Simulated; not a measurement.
# AlN (P6_3mc): Al_N, q = 0, part 2 of 2

Wanted: the geometry of Al_N at charge 0 in AlN (P6_3mc), and the states that it brings. We take a cell of 72 host atoms with 1 N taken out and 1 Al put in.

Plane-wave PAW DFT, r2SCAN; relaxation and single points of a defect supercell.

So far: The structure; Relaxing the atoms, r2SCAN.

## (3) Single point

Level of this step: plane-wave PAW DFT, r2SCAN; single point of a neutral defect supercell on the structure relaxed with r2SCAN; PAW set soft_1.

Defect states can disperse in a cell of this size, so the energy is taken again at a 2×2×2 shifted mesh, on the relaxed structure. This run also reports how far each state near the gap is spread, and the spin density at the nuclei.

The sampling is now a 2×2×2 shifted mesh.

q0_M2.point/input.yaml reads:

```yaml
crystal:
  checkpoint: "../q0_M2.relax.run"
  host: checkpoint
basis:
  ecutwfc: 500
  xc_grid: 2
hamiltonian:
  xc: r2scan
  pseudopotentials: { kind: paw, paw: { folder: soft_1 } }
kpoints:
  mp_grid: { grid: [2, 2, 2], shift: [0.5, 0.5, 0.5] }
magnetization:
  spin_polarized: true
  initial_magnetization: 2
  spin_locking: { lock_magnetization: hard }
scf:
  occupations: { method: fermi_dirac, width: 0.01 }
  max_iter: 80
output:
  forces: true
  eigenvalues: true
  charged_corrections:
    epsilon: [4.49, 4.49, 4.72]
    static_epsilon: [8.15, 8.15, 9.65]
    defect_position: [0.555556, 0.444444, 0.440398]
  eigenstates: { localisation: true }
  populations: true
  efg: {}
  band_densities: [{ bands: [v1, v1] }, { bands: [c1, c1] }]
  write_density: true
  write_potential: true
  volumetric_format: npy
  elf: true
checkpoint:
  read: "../q0_M2.relax.run"
  write: "../q0_M2.point.run"
  compress: false
  write_wavefunctions: false
  write_every: 100000
```

On the command line:

```bash
dft run input.yaml --threads 4 --pin off --max-ram 7536MiB --backend cpu --events-out ev --progress --plain --runs-dir out
```

Numbers of over 12 decimals in the logs are rounded to 6 here.

Output:

```text
[...]
crystal.checkpoint: the structure is that of <dir>, a `relax` run, at its step 16: its result, under r2scan at a charge of 0 e; 72 atoms read, 0 with a starting moment; crystal.structure_sha256 for this input is
[...]
Crystal: 72 atoms, lattice volume = 748.907 Å³
Basis set: ecut = 500 eV, 18913 PW (Γ), exchange–correlation on 144×144×150 points (8 copies of the dense FFT grid, shifted against one another)
Bands: 216, of which v1, the nominal top of the filled ones, is band 143 counted from 1 (142 counted from 0)
Symmetry: 1 space group operations
[...]
k-points: 4 of 8 (time reversal used)
[...]
Stability of the state it starts from, as read at its close in the collinear treatment: not read, because the mixer in use, unlike msr1, does not test its closes by its own steps (another_mixer); its run was given moments
Starting moments: Σ|m| = 2 μB on 72 of 72 sites; this step starts from the density that it was given
[...]
SCF iter   9: F=-33568.700985 eV  HF=-33568.700985 eV  |F-HF|=1.08e-9  |Δ(HF+E_count)|=   5.21e-8  Δρ=1.00e-6 (↑1.00e-6 ↓9.29e-7)  dr2=2.33e-8  dr2_τ=2.14e-10  dr2_m=5.29e-10  M=2.000 μB ∫|m|=2.207 μB  ethr=3.50e-11  ⟨swp⟩=13.9  Hψ=10151  notcnv=0
SCF 1 converged in 9 iterations: F = -33568.700985 eV  dr2 = 2.33e-8
[...]
this state was not tested for a lower state beside it, because the mixer in use, unlike msr1, does not test its closes by its own steps (another_mixer; see scf.mixing.algorithm and scf.lower_state_search)
SCF converged after 9 iterations
Magnetization: 2.0000 μB (144.0000 up, 142.0000 down)
Absolute magnetization: 2.2195 μB (∫|ρ↑−ρ↓|, with the PAW one-centre terms)
[...]
Per-site moments (μB) at R_I (Å): [(-0.000353108, 0.774938), (-0.000445862, 0.778961), (0.053815, 0.764580), [... 69 left out ...]
Free energy (F): -33568.700985 eV
[...]
Internal energy: -33568.700985 eV  (E = F + TS)
E sigma→0 (E₀):  -33568.700985 eV
Fermi energy:    10.230255 (↑ 11.029517, ↓ 10.230255) eV
[...]
--- Forces (eV/Å), atoms counted from 1 ---
  atom   1  Al     0.02696192    -0.01829769    -0.05556596
  atom   2  Al    -0.05589178     0.04814526    -0.00600988
  atom   3  N     -0.00754215    -0.07195196     0.01123444
  [... 22 atoms left out ...]
  atom  26  Al    -0.00393498     0.04564261    -0.01063777
  atom  27  N      0.04454310    -0.03158210     0.02489188
  [... 5 atoms left out ...]
  atom  33  Al     0.03616756    -0.01800843    -0.02444962
  atom  34  Al    -0.02756402     0.01285408    -0.03167300
  atom  35  Al     0.01194504    -0.00414375     0.03278316
  [... 1 atom left out ...]
  atom  37  Al     0.02627722    -0.01672174    -0.00772280
  [... 20 atoms left out ...]
  atom  58  Al    -0.02078628    -0.01357835    -0.01746481
  atom  59  N      0.05008753    -0.02231551     0.03379550
  [... 7 atoms left out ...]
  atom  67  N      0.05737690     0.03603701     0.01495484
  [... 5 atoms left out ...]
  max |Σ_I F_I| component: 9.28e-2 eV/Å
--- PAW observables at the nuclei: V_zz in 10²¹ V/m², potentials from the cell's mean, atoms counted from 1 ---
  [... 4 lines on atoms farther from the defect left out ...]
  atom   3  N  V_zz =    -0.909512   η = 0.9012   by run symmetry: allowed
            electrostatic potential = -516.703111 V   contact ρ = 1411.246957 e/Å³   contact ρ_s (e/Å³): all electrons +0.472451, valence +0.534204
  [... 44 lines on atoms farther from the defect left out ...]
  atom  26  Al V_zz =    +1.899319   η = 0.2823   by run symmetry: allowed
[...]
atom  27  N  V_zz =    -0.885958   η = 0.9130   by run symmetry: allowed
[...]
atom  33  Al V_zz =    +0.732916   η = 0.1472   by run symmetry: allowed
[...]
atom  34  Al V_zz =    +1.779966   η = 0.3346   by run symmetry: allowed
[...]
atom  35  Al V_zz =    -7.564688   η = 0.0031   by run symmetry: allowed
[...]
atom  37  Al V_zz =    +2.455431   η = 0.0356   by run symmetry: allowed
[...]
atom  58  Al V_zz =    +1.809730   η = 0.3225   by run symmetry: allowed
[...]
atom  59  N  V_zz =    -0.873145   η = 0.9366   by run symmetry: allowed
[...]
atom  67  N  V_zz =    -0.904581   η = 0.9116   by run symmetry: allowed
[...]
--- Band table (eV; the first three rows and the last of 8) ---
[...]
[... further k-points left out ...]
--- Löwdin populations: 72 sites ---
  site symbol       q [e]    m [muB]
     0     Al      1.8499    -0.0026
     1     Al      1.8469    -0.0029
     2      N      6.0544     0.0649
  [... 22 atoms left out ...]
    25     Al      2.0671     0.1869
    26      N      6.0530     0.0652
  [... 5 atoms left out ...]
    32     Al      2.0973    -0.0392
    33     Al      2.0708     0.1865
    34     Al      3.3683     0.9415
  [... 1 atom left out ...]
    36     Al      1.8665    -0.0180
  [... 20 atoms left out ...]
    57     Al      2.0691     0.1844
    58      N      6.0528     0.0651
  [... 7 atoms left out ...]
    66      N      6.0545     0.0644
  [... 5 atoms left out ...]
  spilling = 0.008673 (of n_electrons = 286.000000)
--- Band densities, each state counted as filled ---
  window                                       electrons  max residual (eV)  cut levels
  bands: [v1, v1]                    1.000000 + 1.000000             2.6e-4           0
  bands: [c1, c1]                    1.000000 + 1.000000             2.3e-4           0
```

It took 3.1 min on 4 threads of Arm Neoverse V1, shared host; peak memory 4.5 GiB.

Under r2SCAN at a 2×2×2 shifted mesh the largest force component on this structure is 0.07 eV/Å.

States next to the filling edge at the first k-point, on the run's own zero (eigenstates.tsv). The participation number counts the atoms that a state is spread over, of 72; bands count from 0.

```
spin  band  energy (eV)  occupation  participation  largest share on  share
down   136        6.565        1.00           35.8               N60   0.06
down   137        6.578        1.00           33.7               N39   0.09
down   138        6.646        1.00           29.8               N36   0.09
down   139        6.711        1.00           41.9               N28   0.04
down   140        7.175        1.00           10.8              Al35   0.27
down   141        9.779        1.00            7.3              Al35   0.31
down   142       10.678        0.00            7.1              Al35   0.31
down   143       10.871        0.00            7.0              Al35   0.31
down   144       12.687        0.00           41.2              Al26   0.05
down   145       12.855        0.00           59.2              Al35   0.04
down   146       13.008        0.00           48.8              Al58   0.07
  up   138        6.600        1.00           42.0              Al35   0.05
  up   139        6.641        1.00           29.6               N36   0.11
  up   140        6.702        1.00           42.0               N28   0.05
  up   141        9.060        1.00            6.6              Al35   0.32
  up   142        9.281        1.00            6.6              Al35   0.32
  up   143        9.616        1.00            7.3              Al35   0.32
  up   144       12.648        0.00           41.7              Al26   0.05
  up   145       12.744        0.00           49.8              Al35   0.06
  up   146       12.937        0.00           45.5              Al58   0.08
  up   147       13.045        0.00           56.7              Al34   0.05
  up   148       13.107        0.00           57.6              Al26   0.05
```

Under r2SCAN at the first k-point of a 2×2×2 shifted mesh, the highest filled state is spin down, spread over 7 of 72 atoms, and the lowest empty one, 0.90 eV above it, is spin down, spread over 7 of 72 atoms.

Löwdin populations of the atoms near the centre, and their excess over far atoms of the same element, which can also hold differences between inequivalent host sites (the log counts sites from 0):

```
atom  distance from the centre (Å)  electrons  excess
Al35                          0.26      3.368   1.506
Al34                          2.19      2.071   0.208
Al58                          2.20      2.069   0.207
Al26                          2.20      2.067   0.205
Al33                          2.54      2.097   0.235
Al37                          2.98      1.867   0.004
 N59                          3.14      6.053  -0.019
 N27                          3.14      6.053  -0.019
```

The largest moments in the atoms' spheres: Al35 0.27, N27 0.05, N3 0.05, N59 0.05, N11 0.05, N67 0.05 μB.

Isotropic hyperfine couplings from the contact spin densities (Fermi contact term with core polarisation, no dipolar part), the largest:

```
atom  isotope  distance from the centre (Å)  contact spin density (e/Å³)  A (MHz)
Al34     27Al                          2.19                         1.63    141.0
Al26     27Al                          2.20                         1.61    139.1
Al58     27Al                          2.20                         1.60    138.2
Al35     27Al                          0.26                        0.530     45.8
Al10     27Al                          4.78                        0.245     21.2
Al42     27Al                          4.78                        0.244     21.0
Al33     27Al                          2.54                       -0.238    -20.6
Al18     27Al                          4.78                        0.234     20.2
 N59      14N                          3.14                        0.482     11.5
 N27      14N                          3.14                        0.481     11.5
```

Spin density in the ac plane at fractional y = 0.444, through the centre, with atoms of Al and N within 0.45 Å of it.

Ten even steps from '0' (-0.03 e/Å³) to '9' (0.13 e/Å³), each cell a mean:
```
11111111111111111111111111
11111111111111111111111111
11111111111111111111111111
11111111111111111111111111
11111111111111111111111111
11111111111111111111111111
11111111111111111111111111
11111111111111111111111111
11111111111111111111111111
11111111112211001222111111
11111111123431002442111111
22222122125763015763112212
22223364126994127984137433
22224485125983126973139543
22222232124652124653123222
11111111122331013332111111
11111111112210001221111111
11111111111110001111111111
11111111111111111111111111
11111111111111111111111111
11111111111111111111111111
11111111111111111111111111
11111111111111111111111111
11111111111111111111111111
```
Columns run along a (9.3 Å), rows up along c (10.0 Å). Atoms in or near the plane, at fractional coordinates: Al at (0.23, 0.25), N at (0.22, 0.44), Al at (0.22, 0.75), N at (0.22, 0.94), Al at (0.56, 0.18), Al at (0.56, 0.41), Al at (0.56, 0.74), N at (0.56, 0.94), Al at (0.89, 0.25), N at (0.89, 0.44), Al at (0.89, 0.75), N at (0.89, 0.94).

Electrostatic potential energy in the ac plane at fractional y = 0.444, through the centre, with atoms of Al and N within 0.45 Å of it. With pseudopotentials it is smooth inside the atoms' cores, unlike the true potential.

Ten even steps from '_' (-31 eV) to '@' (12 eV), each cell a mean:
```
%%####%%--____==%%####%%##::____**%%########..__..##
%%%%%%%%::____==%%%%%%%%##..____++%%%%%%%%**______**
@@@@@@@@##----##@@@@@@@@@@**--==%%@@@@@@@@%%++--++%%
@@@@@@%%##****##%%@@@@@@%%%%####%%@@@@@@@@%%##**##%%
%%@@%%##++##**++##@@@@%%##++**++**%%@@@@%%****##****
##@@%%****@@@@****%%@@%%**##@@%%++##@@@@%%++%%@@%%++
%%@@%%****%%%%**##%%@@%%**##@@%%++##@@@@%%++##%%##++
@@@@@@%%**++++**%%@@@@@@##++**++**%%@@@@@@##**++**##
@@@@@@@@%%%%%%%%@@@@@@@@@@%%####%%@@@@@@@@%%%%%%%%@@
@@@@@@@@@@@@@@@@@@%%@@@@@@@@@@@@@@@@@@%%%%@@@@@@@@@@
%%##%%%%@@@@@@@@%%%%%%%%@@@@@@@@@@@@%%%%%%%%@@@@@@@@
##****%%%%****%%%%##%%%%%%%%####%%%%%%##%%%%##**##%%
######%%==____==%%%%%%%%##**##****%%%%%%%%##..__..##
%%%%%%%%--____--%%@@@@%%**##@@@@**##@@@@@@**______**
@@@@@@@@##----##@@@@@@%%**##@@%%**##@@@@@@%%++--++%%
@@@@@@@@%%##**##%%@@@@@@%%******##%%@@@@@@%%##**##%%
%%@@@@##++****++##@@@@@@@@%%####%%@@@@@@%%**********
%%@@@@##**@@@@##**%%@@@@%%******##@@@@@@##++@@@@##++
%%@@@@##++%%%%****%%@@%%****%%%%**%%@@@@##++%%@@##**
@@@@@@%%**++++**%%@@@@%%**##@@@@**##@@@@%%##++++**##
@@@@@@@@%%%%%%%%@@@@@@%%**++##**++%%@@@@@@@@%%%%%%@@
@@%%@@@@@@@@@@@@@@@@@@@@%%##****##%%@@@@@@@@@@@@@@@@
%%####%%@@@@@@@@@@%%%%%%%%%%%%%%@@%%%%%%%%@@@@@@@@@@
##****%%%%**##%%%%####%%%%##****%%%%####%%%%##**##%%
```
Columns run along a (9.3 Å; values clipped at the 3rd and 97th percentile), rows up along c (10.0 Å). Atoms in or near the plane, at fractional coordinates: Al at (0.23, 0.25), N at (0.22, 0.44), Al at (0.22, 0.75), N at (0.22, 0.94), Al at (0.56, 0.18), Al at (0.56, 0.41), Al at (0.56, 0.74), N at (0.56, 0.94), Al at (0.89, 0.25), N at (0.89, 0.44), Al at (0.89, 0.75), N at (0.89, 0.94).

ELF of down spins in the ac plane at fractional y = 0.444, through the centre, with atoms of Al and N within 0.45 Å of it. It is the smooth field of the valence electrons, not physical close to the nuclei.

Values, 13 rows by 16 columns, each cell a mean:
```
0.47 0.40 0.80 0.37 0.72 0.63 0.25 0.76 0.56 0.49 0.78 0.29 0.57 0.77 0.35 0.79
0.26 0.22 0.71 0.80 0.75 0.37 0.13 0.51 0.78 0.78 0.56 0.14 0.32 0.73 0.79 0.75
0.29 0.29 0.22 0.25 0.19 0.30 0.34 0.25 0.27 0.28 0.24 0.33 0.31 0.20 0.25 0.21
0.72 0.72 0.41 0.05 0.20 0.68 0.71 0.57 0.08 0.06 0.50 0.71 0.69 0.27 0.05 0.33
0.57 0.59 0.34 0.09 0.18 0.44 0.48 0.35 0.25 0.25 0.32 0.47 0.45 0.22 0.08 0.29
0.19 0.19 0.24 0.32 0.31 0.20 0.21 0.51 0.78 0.80 0.55 0.24 0.19 0.30 0.33 0.25
0.41 0.35 0.78 0.62 0.76 0.62 0.33 0.75 0.79 0.77 0.79 0.36 0.57 0.77 0.61 0.78
0.38 0.32 0.76 0.51 0.71 0.57 0.22 0.34 0.28 0.31 0.33 0.22 0.52 0.74 0.48 0.77
0.14 0.13 0.43 0.68 0.59 0.24 0.17 0.71 0.87 0.86 0.76 0.20 0.20 0.56 0.69 0.47
0.58 0.58 0.29 0.07 0.07 0.39 0.36 0.40 0.62 0.64 0.42 0.34 0.41 0.09 0.07 0.22
0.70 0.70 0.47 0.06 0.24 0.67 0.69 0.50 0.07 0.06 0.44 0.69 0.69 0.31 0.05 0.41
0.36 0.38 0.18 0.09 0.13 0.35 0.47 0.34 0.18 0.17 0.31 0.47 0.38 0.15 0.09 0.16
0.26 0.22 0.57 0.64 0.56 0.29 0.14 0.43 0.65 0.66 0.46 0.16 0.26 0.54 0.64 0.59
```
Columns run along a (9.3 Å), rows up along c (10.0 Å). Atoms in or near the plane, at fractional coordinates: Al at (0.23, 0.25), N at (0.22, 0.44), Al at (0.22, 0.75), N at (0.22, 0.94), Al at (0.56, 0.18), Al at (0.56, 0.41), Al at (0.56, 0.74), N at (0.56, 0.94), Al at (0.89, 0.25), N at (0.89, 0.44), Al at (0.89, 0.75), N at (0.89, 0.94).

From the caveats of place-levels on the r2SCAN run of this state at a 2×2×2 shifted mesh, each cut to its opening words:

- charge 0 (2 μB): the far atoms show a dipole or second moment of the defect's charge, for which the correction takes or leaves out 0.072 eV: further moments aren't read, and [...]
- charge 0 (2 μB): its displacements don't fall off away from the defect: farther atoms stand 0.045 Å off the host's places
- charge 0 (2 μB): flagged: stability check not made

## (4) What came out

| Item | Value |
| --- | --- |
| charge | 0 |
| total moment | 2.00 μB, locked in the input |
| energy gained in the first finished relaxation of this state as set up | 10.20 eV, from the randomly displaced start |
| largest displacement from the ideal sites | 0.64 Å |
| neighbours of Al35 | Al 2.28, Al 2.30, Al 2.30, Al 2.31, N 3.06, N 3.06, N 3.06 Å |
| move of Al35 off its site | 0.26 Å |
| highest filled state at the first k-point | spin down, spread over 7 of 72 atoms |
| lowest empty state at the first k-point | 0.90 eV above it, spin down, spread over 7 of 72 atoms |
| largest contact hyperfine coupling | 141 MHz (27Al, Al34) |

**Reading.** At charge 0 the cell relaxes by 10.20 eV from its start (a figure that depends in part on that start) in its first finished relaxation; after the last one (r2SCAN) atoms stand up to 0.64 Å from the ideal sites; at the first k-point the highest filled state is spread over 7 of 72 atoms and the lowest empty one lies 0.90 eV above it. place-levels (r2SCAN) holds charge 0 at 2 μB (lowest) and 0 μB (0.49 eV over the lowest), and puts (+1/0) at 2.82 eV and (0/−1) at 3.64 eV above the valence top, with a gap of 4.88 eV. The energy fell by 10.202 eV from the randomly displaced start; against the sites as typed, Al33 ends farthest off, by 0.64 Å, once the mean shift is taken out. What this leaves open: r2SCAN makes the gap too small and tends to spread out bound carriers.

[Logs are printed without paths, hosts, clocks, repeated set-up lines and the standing remarks that a program may print on its own settings, such as how far it seeks lower states.]

[Hosts, paths, dates, database ids (printed as entryN), source tags and the programs' standing remarks are cut or masked in the printed files.]

[A defect's name tells the site on which it was built; relaxed atoms can leave that site.]

[For some hosts the program warned that the k-mesh of the response run may be too coarse for force constants and the static dielectric constant; such warnings are not shown here.]
